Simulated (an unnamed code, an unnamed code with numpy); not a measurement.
# Si: band edges, effective masses and transport, part 2 of 2

Aim: where do the bands of Si have their extrema, how heavy are electrons and holes, and what Seebeck coefficient follows?

unnamed code; DFT r2SCAN, scalar-relativistic, plane waves, PAW; PAW set soft_1.

So far, gap on the ground-state mesh (eV): step 2 (a first look on a coarse mesh) 0.905; step 3 (relaxing cell and atoms, k-mesh 8×8×8, smearing width 0.02 eV) 0.812. The relaxed cell has a = 5.444 Å (conventional setting).

**6. Locating the extrema**

An extremum need not lie on a mesh point. Small steps around each candidate give slope and curvature, and a Newton step moves towards the true extremum.

The input, input.yaml:

```yaml
crystal:
  lattice:
    - [0.0, 2.7220403319, 2.7220403319]
    - [2.7220403319, 0.0, 2.7220403319]
    - [2.7220403319, 2.7220403319, 0.0]
  atoms:
    - { symbol: Si, position: [0.0, 0.0, 0.0] }
    - { symbol: Si, position: [0.25, 0.25, 0.25] }
kpoints:
  mp_grid: { grid: [8, 8, 8] }
hamiltonian:
  xc: r2scan
  pseudopotentials: { kind: paw, paw: { folder: soft_1 } }
scf:
  occupations: { method: gaussian, width: 0.01 }
  n_extra_bands: 8
output:
  eigenvalues: true
  eigenstates:
    kpoints:
      - [0.0, 0.444444444, 0.444444444]
      - [0.0, 0.468500706, 0.468500706]
      - [0.024056261, 0.444444444, 0.468500706]
      - [0.024056261, 0.468500706, 0.444444444]
      - [0.017010345, 0.46145479, 0.478465135]
      - [-0.017010345, 0.46145479, 0.444444444]
      - [0.017010345, 0.478465135, 0.46145479]
      - [-0.017010345, 0.444444444, 0.46145479]
      - [0.034020691, 0.46145479, 0.46145479]
      - [0.0, 0.427434099, 0.46145479]
      - [0.0, 0.420388183, 0.420388183]
      - [-0.024056261, 0.444444444, 0.420388183]
      - [-0.024056261, 0.420388183, 0.444444444]
      - [-0.017010345, 0.427434099, 0.410423754]
      - [0.017010345, 0.427434099, 0.444444444]
      - [-0.017010345, 0.410423754, 0.427434099]
      - [0.017010345, 0.444444444, 0.427434099]
      - [-0.034020691, 0.427434099, 0.427434099]
      - [0.0, 0.46145479, 0.427434099]
checkpoint:
  read: start.run
  write: ck
  compress: false
  write_wavefunctions: false
  write_every: 100000
```

The run is started by

```console
> dft run input.yaml --threads 4 --pin off --max-ram 9216MiB --backend cpu --events-out ev --progress --plain --runs-dir out
```

Numbers of over 12 decimals in the logs are rounded to 6 here.

The log of the run:

```text
[...]
Crystal: 2 atoms, lattice volume = 40.338 Å³
Basis set: ecut = 500 eV, 965 PW (Γ), exchange–correlation on 120×120×120 points (64 copies of the dense FFT grid, shifted against one another)
Bands: 12, of which v1, the nominal top of the filled ones, is band 4 counted from 1 (3 counted from 0)
Symmetry: 48 space group operations
[...]
k-points: 29 of 512
[...]
SCF iter   2: F=-1278.129606 eV  HF=-1278.129606 eV  |F-HF|=2.27e-12  |Δ(HF+E_count)|=   5.41e-9  Δρ=8.47e-8  dr2=1.73e-12  dr2_τ=8.34e-14  ethr=1.00e-12  ⟨swp⟩=5.1  Hψ=1409  notcnv=0
SCF 1 converged in 2 iterations: F = -1278.129606 eV  dr2 = 1.73e-12
[...]
SCF converged after 2 iterations
Free energy (F): -1278.129606 eV
[...]
Internal energy: -1278.129606 eV  (E = F + TS)
E sigma→0 (E₀):  -1278.129606 eV
Fermi energy:    6.475123 eV
[...]
--- Band table (eV; the first three rows and the last of 29) ---
  k-point 0: bands = [-6.4183, 6.0692, 6.0692, 6.0692, 8.8070, 8.8070, 8.8070, 9.9559, ... 4 higher]
  k-point 1: bands = [-6.2047, 4.4307, 5.7644, 5.7644, 8.8372, 9.2547, 9.2547, 11.2714, ... 4 higher]
  k-point 2: bands = [-5.5819, 2.0035, 5.2655, 5.2655, 8.3992, 9.8064, 9.8064, 13.5538, ... 4 higher]
  k-point 28: bands = [-1.9073, -1.9073, 2.0645, 2.0645, 10.6588, 10.6588, 11.4552, 11.4552, ... 4 higher]
```

It took 2.1 s on 4 threads of Intel Xeon at 2.50GHz (Skylake/Cascade Lake), shared host; peak memory 0.37 GiB.

**7. Locating the extrema**

input.yaml, the sections that differ from step 6:

```yaml
output:
  eigenvalues: true
  eigenstates:
    kpoints:
      - [0.0, 0.421773638, 0.421773638]
      - [0.0, 0.429792392, 0.429792392]
      - [0.008018754, 0.421773638, 0.429792392]
      - [0.008018754, 0.429792392, 0.421773638]
      - [0.005670115, 0.427443754, 0.433113869]
      - [-0.005670115, 0.427443754, 0.421773638]
      - [0.005670115, 0.433113869, 0.427443754]
      - [-0.005670115, 0.421773638, 0.427443754]
      - [0.01134023, 0.427443754, 0.427443754]
      - [0.0, 0.416103523, 0.427443754]
      - [0.0, 0.413754885, 0.413754885]
      - [-0.008018754, 0.421773638, 0.413754885]
      - [-0.008018754, 0.413754885, 0.421773638]
      - [-0.005670115, 0.416103523, 0.410433408]
      - [0.005670115, 0.416103523, 0.421773638]
      - [-0.005670115, 0.410433408, 0.416103523]
      - [0.005670115, 0.421773638, 0.416103523]
      - [-0.01134023, 0.416103523, 0.416103523]
      - [0.0, 0.427443754, 0.416103523]
# crystal, kpoints, hamiltonian, scf, checkpoint: as in step 6
```

The log of the run:

```text
[...]
Crystal: 2 atoms, lattice volume = 40.338 Å³
Basis set: ecut = 500 eV, 965 PW (Γ), exchange–correlation on 120×120×120 points (64 copies of the dense FFT grid, shifted against one another)
Bands: 12, of which v1, the nominal top of the filled ones, is band 4 counted from 1 (3 counted from 0)
Symmetry: 48 space group operations
[...]
k-points: 29 of 512
[...]
Fermi energy:    6.475123 eV
[...]
--- Band table (eV; the first three rows and the last of 29) ---
  k-point 0: bands = [-6.4183, 6.0692, 6.0692, 6.0692, 8.8070, 8.8070, 8.8070, 9.9559, ... 4 higher]
  k-point 1: bands = [-6.2047, 4.4307, 5.7644, 5.7644, 8.8372, 9.2547, 9.2547, 11.2714, ... 4 higher]
  k-point 2: bands = [-5.5819, 2.0035, 5.2655, 5.2655, 8.3992, 9.8064, 9.8064, 13.5538, ... 4 higher]
  k-point 28: bands = [-1.9073, -1.9073, 2.0645, 2.0645, 10.6588, 10.6588, 11.4552, 11.4552, ... 4 higher]
[key lines of the parts left out:]
SCF converged after 2 iterations
Free energy (F): -1278.129606 eV
```

The job ended after 2.1 s (4 threads; peak memory 0.37 GiB).

**8. Curvature at the band edges**

Central differences along 13 directions give the curvature at each extremum. Two step lengths are used, which the caption names.

input.yaml, the sections that differ from step 7:

```yaml
output:
  eigenvalues: true
  eigenstates:
    kpoints:
      - [0.0, 0.418736482, 0.418736482]
      - [0.0, 0.422202291, 0.422202291]
      - [0.003465809, 0.418736482, 0.422202291]
      - [0.003465809, 0.422202291, 0.418736482]
      - [0.002450697, 0.421187179, 0.423637876]
      - [-0.002450697, 0.421187179, 0.418736482]
      - [0.002450697, 0.423637876, 0.421187179]
      - [-0.002450697, 0.418736482, 0.421187179]
      [... 98 more points cut here ...]
# crystal, kpoints, hamiltonian, scf, checkpoint: as in step 7
```

The log of the run:

```text
[...]
Crystal: 2 atoms, lattice volume = 40.338 Å³
Basis set: ecut = 500 eV, 965 PW (Γ), exchange–correlation on 120×120×120 points (64 copies of the dense FFT grid, shifted against one another)
Bands: 12, of which v1, the nominal top of the filled ones, is band 4 counted from 1 (3 counted from 0)
Symmetry: 48 space group operations
[...]
k-points: 29 of 512
[...]
SCF iter   2: F=-1278.129606 eV  HF=-1278.129606 eV  |F-HF|=2.27e-12  |Δ(HF+E_count)|=   5.41e-9  Δρ=8.47e-8  dr2=1.73e-12  dr2_τ=8.34e-14  ethr=1.00e-12  ⟨swp⟩=5.1  Hψ=1409  notcnv=0
SCF 1 converged in 2 iterations: F = -1278.129606 eV  dr2 = 1.73e-12
[...]
SCF converged after 2 iterations
Free energy (F): -1278.129606 eV
[...]
Internal energy: -1278.129606 eV  (E = F + TS)
E sigma→0 (E₀):  -1278.129606 eV
Fermi energy:    6.475123 eV
[...]
--- Band table (eV; the first three rows and the last of 29) ---
  k-point 0: bands = [-6.4183, 6.0692, 6.0692, 6.0692, 8.8070, 8.8070, 8.8070, 9.9559, ... 4 higher]
  k-point 1: bands = [-6.2047, 4.4307, 5.7644, 5.7644, 8.8372, 9.2547, 9.2547, 11.2714, ... 4 higher]
  k-point 2: bands = [-5.5819, 2.0035, 5.2655, 5.2655, 8.3992, 9.8064, 9.8064, 13.5538, ... 4 higher]
  k-point 28: bands = [-1.9073, -1.9073, 2.0645, 2.0645, 10.6588, 10.6588, 11.4552, 11.4552, ... 4 higher]
```

The job ended after 3 s (4 threads; peak memory 0.38 GiB).

Numbers from this step:

```yaml
gap: 0.7713 eV
least_direct_gap_at_the_extrema: 2.738 eV
```

Principal masses from central differences at 0.008 and 0.03 1/Å; none where several bands meet, where no mass tensor could be fitted or where the gap at the point is too small for a parabola. Band extrema:

| band | point | k1 | k2 | k3 | valleys in the zone | degeneracy | E - E_VBM (eV) | direct gap there (eV) | m1 (m_e) | m2 (m_e) | m3 (m_e) | DOS mass of one valley (m_e) | conductivity mass (m_e) | non-parabolicity (1/eV) |
| --- | --- | --- | --- | --- | --- | --- | --- | --- | --- | --- | --- | --- | --- | --- |
| conduction | Γ-X 0.84 | 0 | 0.4187 | 0.4187 | 6 | 1 | 0.7713 | 3.663 | 0.191 | 0.191 | 0.934 | 0.324 | 0.26 | - |
| valence | Γ | 0 | 0 | 0 | 1 | 3 | 0 | 2.738 | - | - | - | - | - | - |

Cartesian directions of the cell. Directional masses, by row:

| band | point | branch from the edge | offset from the edge (eV) | m along 100 (m_e) | m along 010 (m_e) | m along 001 (m_e) | m along 110 (m_e) | m along 101 (m_e) | m along 011 (m_e) | m along 111 (m_e) |
| --- | --- | --- | --- | --- | --- | --- | --- | --- | --- | --- |
| conduction | Γ-X 0.84 | 1 | 0 | 0.934 | 0.191 | 0.191 | 0.317 | 0.317 | 0.191 | 0.26 |
| valence | Γ | 1 | 0 | 0.252 | 0.252 | 0.252 | 2.45 | 2.45 | 2.45 | 0.63 |
| valence | Γ | 2 | 0 | 0.252 | 0.252 | 0.252 | 0.252 | 0.252 | 0.252 | 0.63 |
| valence | Γ | 3 | 0 | 0.172 | 0.172 | 0.172 | 0.107 | 0.107 | 0.107 | 0.0947 |

Band alignment, in eV, zero at the valence-band maximum:

|  | energy (eV) |
| --- | --- |
| conduction Γ-X 0.84 | 0.77 |
| valence Γ | 0.00 |
| valence Γ | 0.00 |
| valence Γ | 0.00 |

The refined gap is 0.771 eV, 41 meV under the value on the ground-state mesh, which misses an extremum. The valence top is threefold here, which spin–orbit coupling would split.

**9. Boltzmann transport at constant relaxation time**

Boltzmann transport with one relaxation time: doping only moves the chemical potential, and τ drops out of the Seebeck and Hall coefficients.

This step: DFT r2SCAN, scalar-relativistic, plane waves, PAW; PAW set soft_1 (unnamed code with numpy post-processing).

This step gave:

```
hole density-of-states mass at 300 K     : 0.903 m_e, all valleys
electron density-of-states mass at 300 K : 1.07 m_e, all valleys; rough where light
gap used                                 : 0.7713 eV
```

Rigid bands, constant relaxation time; rows that the mesh does not resolve are left out; x, y and z agree. Transport, by row, the first 40 of 48 rows:

| T (K) | doping (cm^-3, + holes) | mu - E_VBM (eV) | S x (uV/K) | sigma/tau x (1/(Ω m s)) | kappa_e/tau x (W/(m K s)) | S² sigma/tau x (W/(m K² s)) | R_H, B along z (cm³/C) | Lorenz number (1e-8 V²/K²) | conductivity mass (m_e) | minority/majority carriers | mean S with tau ~ 1/DOS (uV/K) |
| --- | --- | --- | --- | --- | --- | --- | --- | --- | --- | --- | --- |
| 300 | -1.00e21 | 1.041 | -46.1 | 8.15e19 | 5.77e14 | 1.73e11 | -0.00397 | 2.36 | 0.346 | 7.00e-20 | -30 |
| 300 | -3.00e20 | 0.9071 | -78.7 | 2.70e19 | 1.90e14 | 1.67e11 | -0.016 | 2.34 | 0.313 | 4.10e-17 | -34.7 |
| 300 | -1.00e20 | 0.8325 | -132.9 | 9.67e18 | 6.07e13 | 1.71e11 | -0.0527 | 2.09 | 0.292 | 2.20e-15 | -91.3 |
| 300 | -3.00e19 | 0.782 | -220.7 | 2.98e18 | 1.70e13 | 1.45e11 | -0.179 | 1.91 | 0.284 | 5.20e-14 | -178.8 |
| 300 | -1.00e19 | 0.7478 | -310.9 | 9.99e17 | 5.52e12 | 9.66e10 | -0.539 | 1.84 | 0.282 | 5.90e-13 | -267.7 |
| 300 | -3.00e18 | 0.7146 | -413.1 | 3.00e17 | 1.64e12 | 5.13e10 | -1.8 | 1.82 | 0.281 | 7.10e-12 | -369.2 |
| 300 | -1.00e18 | 0.6857 | -507.4 | 1.00e17 | 5.44e11 | 2.58e10 | -5.4 | 1.81 | 0.281 | 6.50e-11 | -463.2 |
| 300 | -1.00e17 | 0.6259 | -705.6 | 1.00e16 | 5.43e10 | 4.99e9 | -54 | 1.81 | 0.281 | 6.60e-9 | -661.3 |
| 300 | 1.00e17 | 0.1388 | 715.1 | 9.36e15 | 6.06e10 | 4.79e9 | 62.2 | 2.16 | 0.301 | 6.60e-9 | 622.9 |
| 300 | 1.00e18 | 0.0789 | 517.1 | 9.38e16 | 6.06e11 | 2.51e10 | 6.21 | 2.15 | 0.3 | 6.50e-11 | 425.1 |
| 300 | 3.00e18 | 0.0498 | 423.5 | 2.82e17 | 1.82e12 | 5.06e10 | 2.06 | 2.14 | 0.299 | 7.00e-12 | 331.7 |
| 300 | 1.00e19 | 0.0161 | 323.1 | 9.52e17 | 6.02e12 | 9.94e10 | 0.609 | 2.11 | 0.296 | 5.70e-13 | 232.9 |
| 300 | 3.00e19 | -0.0187 | 236.8 | 2.92e18 | 1.77e13 | 1.64e11 | 0.197 | 2.02 | 0.29 | 4.90e-14 | 154.4 |
| 300 | 1.00e20 | -0.0669 | 149.1 | 9.88e18 | 5.58e13 | 2.19e11 | 0.0551 | 1.88 | 0.285 | 2.30e-15 | 102.7 |
| 300 | 3.00e20 | -0.1371 | 73.6 | 2.85e19 | 1.76e14 | 1.54e11 | 0.0169 | 2.06 | 0.297 | 5.10e-17 | 58.1 |
| 300 | 1.00e21 | -0.3028 | 32.5 | 8.04e19 | 5.86e14 | 8.51e10 | 0.00464 | 2.43 | 0.351 | 2.50e-20 | 14.4 |
| 600 | -1.00e21 | 1.032 | -86.7 | 8.11e19 | 1.10e15 | 6.10e11 | -0.00397 | 2.25 | 0.347 | 1.60e-10 | -53.5 |
| 600 | -3.00e20 | 0.8851 | -146.8 | 2.62e19 | 3.43e14 | 5.63e11 | -0.0153 | 2.19 | 0.323 | 9.30e-9 | -88.5 |
| 600 | -1.00e20 | 0.7966 | -220.6 | 9.10e18 | 1.14e14 | 4.43e11 | -0.049 | 2.08 | 0.31 | 1.60e-7 | -159.9 |
| 600 | -3.00e19 | 0.7218 | -316.2 | 2.78e18 | 3.37e13 | 2.78e11 | -0.167 | 2.02 | 0.304 | 2.20e-6 | -255.8 |
| 600 | -1.00e19 | 0.6613 | -408.5 | 9.32e17 | 1.12e13 | 1.55e11 | -0.505 | 2 | 0.303 | 2.10e-5 | -348.2 |
| 600 | -3.00e18 | 0.5977 | -511 | 2.80e17 | 3.46e12 | 7.31e10 | -1.68 | 2.06 | 0.302 | 2.40e-4 | -450.7 |
| 600 | -1.00e18 | 0.5406 | -601.9 | 9.38e16 | 1.49e12 | 3.40e10 | -5.02 | 2.65 | 0.301 | 0.0022 | -541.6 |
| 600 | -1.00e17 | 0.4301 | -551.6 | 1.28e16 | 2.90e12 | 3.90e9 | -26.3 | 37.7 | - | 0.16 | -493.1 |
| 600 | 1.00e17 | 0.3343 | 556.4 | 1.29e16 | 2.86e12 | 4.00e9 | 29.6 | 36.9 | - | 0.16 | 524 |
| 600 | 1.00e18 | 0.2238 | 602.5 | 9.48e16 | 1.33e12 | 3.44e10 | 5.41 | 2.34 | 0.298 | 0.0022 | 540.3 |
| 600 | 3.00e18 | 0.1667 | 511.5 | 2.83e17 | 2.99e12 | 7.41e10 | 1.82 | 1.76 | 0.298 | 2.40e-4 | 449.3 |
| 600 | 1.00e19 | 0.1031 | 408.6 | 9.44e17 | 9.60e12 | 1.58e11 | 0.543 | 1.7 | 0.299 | 2.10e-5 | 348 |
| 600 | 3.00e19 | 0.0426 | 315.3 | 2.83e18 | 2.88e13 | 2.81e11 | 0.18 | 1.69 | 0.299 | 2.20e-6 | 259 |
| 600 | 1.00e20 | -0.0319 | 215.4 | 9.37e18 | 9.72e13 | 4.35e11 | 0.0525 | 1.73 | 0.301 | 1.60e-7 | 170.9 |
| 600 | 3.00e20 | -0.1225 | 130.4 | 2.71e19 | 3.09e14 | 4.61e11 | 0.0167 | 1.9 | 0.312 | 9.00e-9 | 99 |
| 600 | 1.00e21 | -0.2946 | 65.4 | 7.98e19 | 1.09e15 | 3.42e11 | 0.00469 | 2.28 | 0.353 | 9.70e-11 | 35.1 |
| 900 | -1.00e21 | 1.015 | -121.8 | 8.06e19 | 1.57e15 | 1.20e12 | -0.00391 | 2.16 | 0.35 | 3.20e-7 | -79 |
| 900 | -3.00e20 | 0.8503 | -197.4 | 2.54e19 | 4.80e14 | 9.90e11 | -0.0145 | 2.1 | 0.333 | 8.90e-6 | -135.5 |
| 900 | -1.00e20 | 0.7409 | -280 | 8.69e18 | 1.62e14 | 6.82e11 | -0.0457 | 2.07 | 0.324 | 1.10e-4 | -213.6 |
| 900 | -3.00e19 | 0.6385 | -377.3 | 2.64e18 | 5.40e13 | 3.76e11 | -0.154 | 2.27 | 0.32 | 0.0014 | -309.7 |
| 900 | -1.00e19 | 0.5515 | -455.1 | 9.04e17 | 3.36e13 | 1.87e11 | -0.445 | 4.13 | 0.316 | 0.012 | -386.9 |
| 900 | -3.00e18 | 0.4655 | -431 | 3.33e17 | 5.30e13 | 6.18e10 | -0.971 | 17.7 | - | 0.11 | -362.1 |
| 900 | -1.00e18 | 0.4138 | -227.9 | 2.20e17 | 7.49e13 | 1.15e10 | -0.666 | 37.7 | - | 0.43 | -167 |
| 900 | -1.00e17 | 0.3841 | -26.2 | 2.03e17 | 8.07e13 | 1.39e8 | 0.0594 | 44.2 | - | 0.92 | 17.5 |

Mean of the diagonal. The Seebeck coefficient by p-type doping:

| p-type doping (cm^-3) | 300 K (μV/K) | 600 K (μV/K) | 900 K (μV/K) |
| --- | --- | --- | --- |
| 1.0e17 | 715 | 556 | 23.5 |
| 1.0e18 | 517 | 602 | 223 |
| 3.0e18 | 424 | 512 | 420 |
| 1.0e19 | 323 | 409 | 439 |
| 3.0e19 | 237 | 315 | 360 |
| 1.0e20 | 149 | 215 | 261 |
| 3.0e20 | 73.6 | 130 | 173 |
| 1.0e21 | 32.5 | 65.4 | 96 |

Density of states against energy, zero at the valence-band maximum; read off at these points:

| energy (eV) | density of states (states/eV/cell) |
| --- | --- |
| -1.50 | 1.12 |
| -1.46 | 1.15 |
| -1.40 | 1.08 |
| -1.30 | 1.13 |
| -1.20 | 0.811 |
| -1.10 | 0.732 |
| -1.00 | 0.606 |
| -0.90 | 0.526 |
| -0.80 | 0.458 |
| -0.70 | 0.359 |
| -0.60 | 0.345 |
| -0.50 | 0.321 |
| -0.40 | 0.264 |
| -0.30 | 0.216 |
| -0.20 | 0.164 |
| -0.10 | 0.145 |
| 0.00 | 0.008 |
| 0.10 | 0 |
| 0.20 | 0 |
| 0.30 | 0 |
| 0.40 | 0 |
| 0.50 | 0 |
| 0.60 | 0 |
| 0.70 | 0 |
| 0.80 | 0.056 |
| 0.90 | 0.125 |
| 1.00 | 0.27 |
| 1.10 | 0.312 |
| 1.20 | 0.350 |
| 1.30 | 0.458 |
| 1.40 | 0.458 |
| 1.50 | 0.503 |
| 1.60 | 0.584 |
| 1.70 | 0.609 |
| 1.80 | 0.678 |
| 1.90 | 0.802 |
| 2.00 | 0.917 |
| 2.10 | 0.963 |
| 2.20 | 1.02 |
| 2.22 | 1.14 |

The hot, lightly doped rows show conduction by both carriers. Its onset is set by the gap, which a semilocal level does not get right.

Settings: bands on 18×18×18 points, 1247 star functions (5 a point), sums on 108×108×108; no shift of the gap.

The thermal density-of-states mass of electrons, 1.1 mₑ, agrees with 1.1 mₑ from the curvature and the valley count.

**10. What came out**

```yaml
gap: 0.771 eV, indirect
valence_band_maximum: Γ
conduction_band_minimum: Γ–X at 0.84
electron_masses_m: 0.191, 0.191, 0.934
electron_valleys: 6
hole_masses_along_100_from_the_top_branch_down_m: 0.252, 0.252, 0.172
hole_masses_along_111_from_the_top_branch_down_m: 0.63, 0.63, 0.0947
seebeck_coefficient_at_300_k_n_type_1e19_cm_minus3_x_y_z: -311, -311, -311 µV/K
seebeck_coefficient_at_300_k_p_type_1e19_cm_minus3_x_y_z: 323, 323, 323 µV/K
```

In words: Si has an indirect gap of 0.77 eV at this level, from Γ to Γ–X at 0.84, with conductivity masses of 0.26 mₑ (from the curvature) for electrons and 0.3 mₑ (thermal average) for holes. The conduction valley is strongly anisotropic: its heaviest mass is 4.9 times its lightest. The valence top is 3-fold degenerate, so holes have several branches whose masses depend on direction. At 1e20 cm⁻³ and 300 K the power factor over τ is larger for holes, by a factor of 1.3; equal relaxation times are assumed, which favours heavy bands. At low doping and high temperature, carriers excited across this gap cut the Seebeck coefficient and raise the Lorenz number. Between 1e17 and 1e18 cm⁻³ the Seebeck coefficient of holes falls by 198 µV/K, the (k/e) ln 10 = 198 µV/K a decade of a non-degenerate gas. At 300 K and 1e18 cm⁻³ the holes give a Lorenz number of 2.15e-8 V²/K², against 1.86e-8 for one parabolic band: non-parabolic or further bands raise it, and so does an edge that the interpolation resolves poorly, so the value is rough. Semilocal functionals usually give gaps that are too small, and light masses that are too light along with them. Without spin–orbit coupling the valence top is threefold; the coupling would split off one band and change the heavy-hole masses. The PAW files were made for PBE, whichever functional acts on the valence electrons.

Comparison with the measured values:

| quantity | measured | r2SCAN |
| --- | --- | --- |
| band gap (least gap) (eV) | 1.12 | 0.77 (-0.35 eV) |

Measured values from pmc:6179974 (2018).

Verdict: The band gap is off by -0.35 eV: fair agreement. Local and semilocal functionals usually give gaps below the measured ones. An optical gap can lie under the band gap by the exciton's binding. Zero-point and thermal motion shift the measured gap.

[Launcher and loader lines and one remark on files are left out of these logs.]

[Logs are printed without paths, hosts, clocks, repeated set-up lines and the standing remarks that a program may print on its own settings, such as how far it seeks lower states.]

[Hosts, paths, dates, database ids (printed as entryN), source tags and the programs' standing remarks are cut or masked in the printed files.]
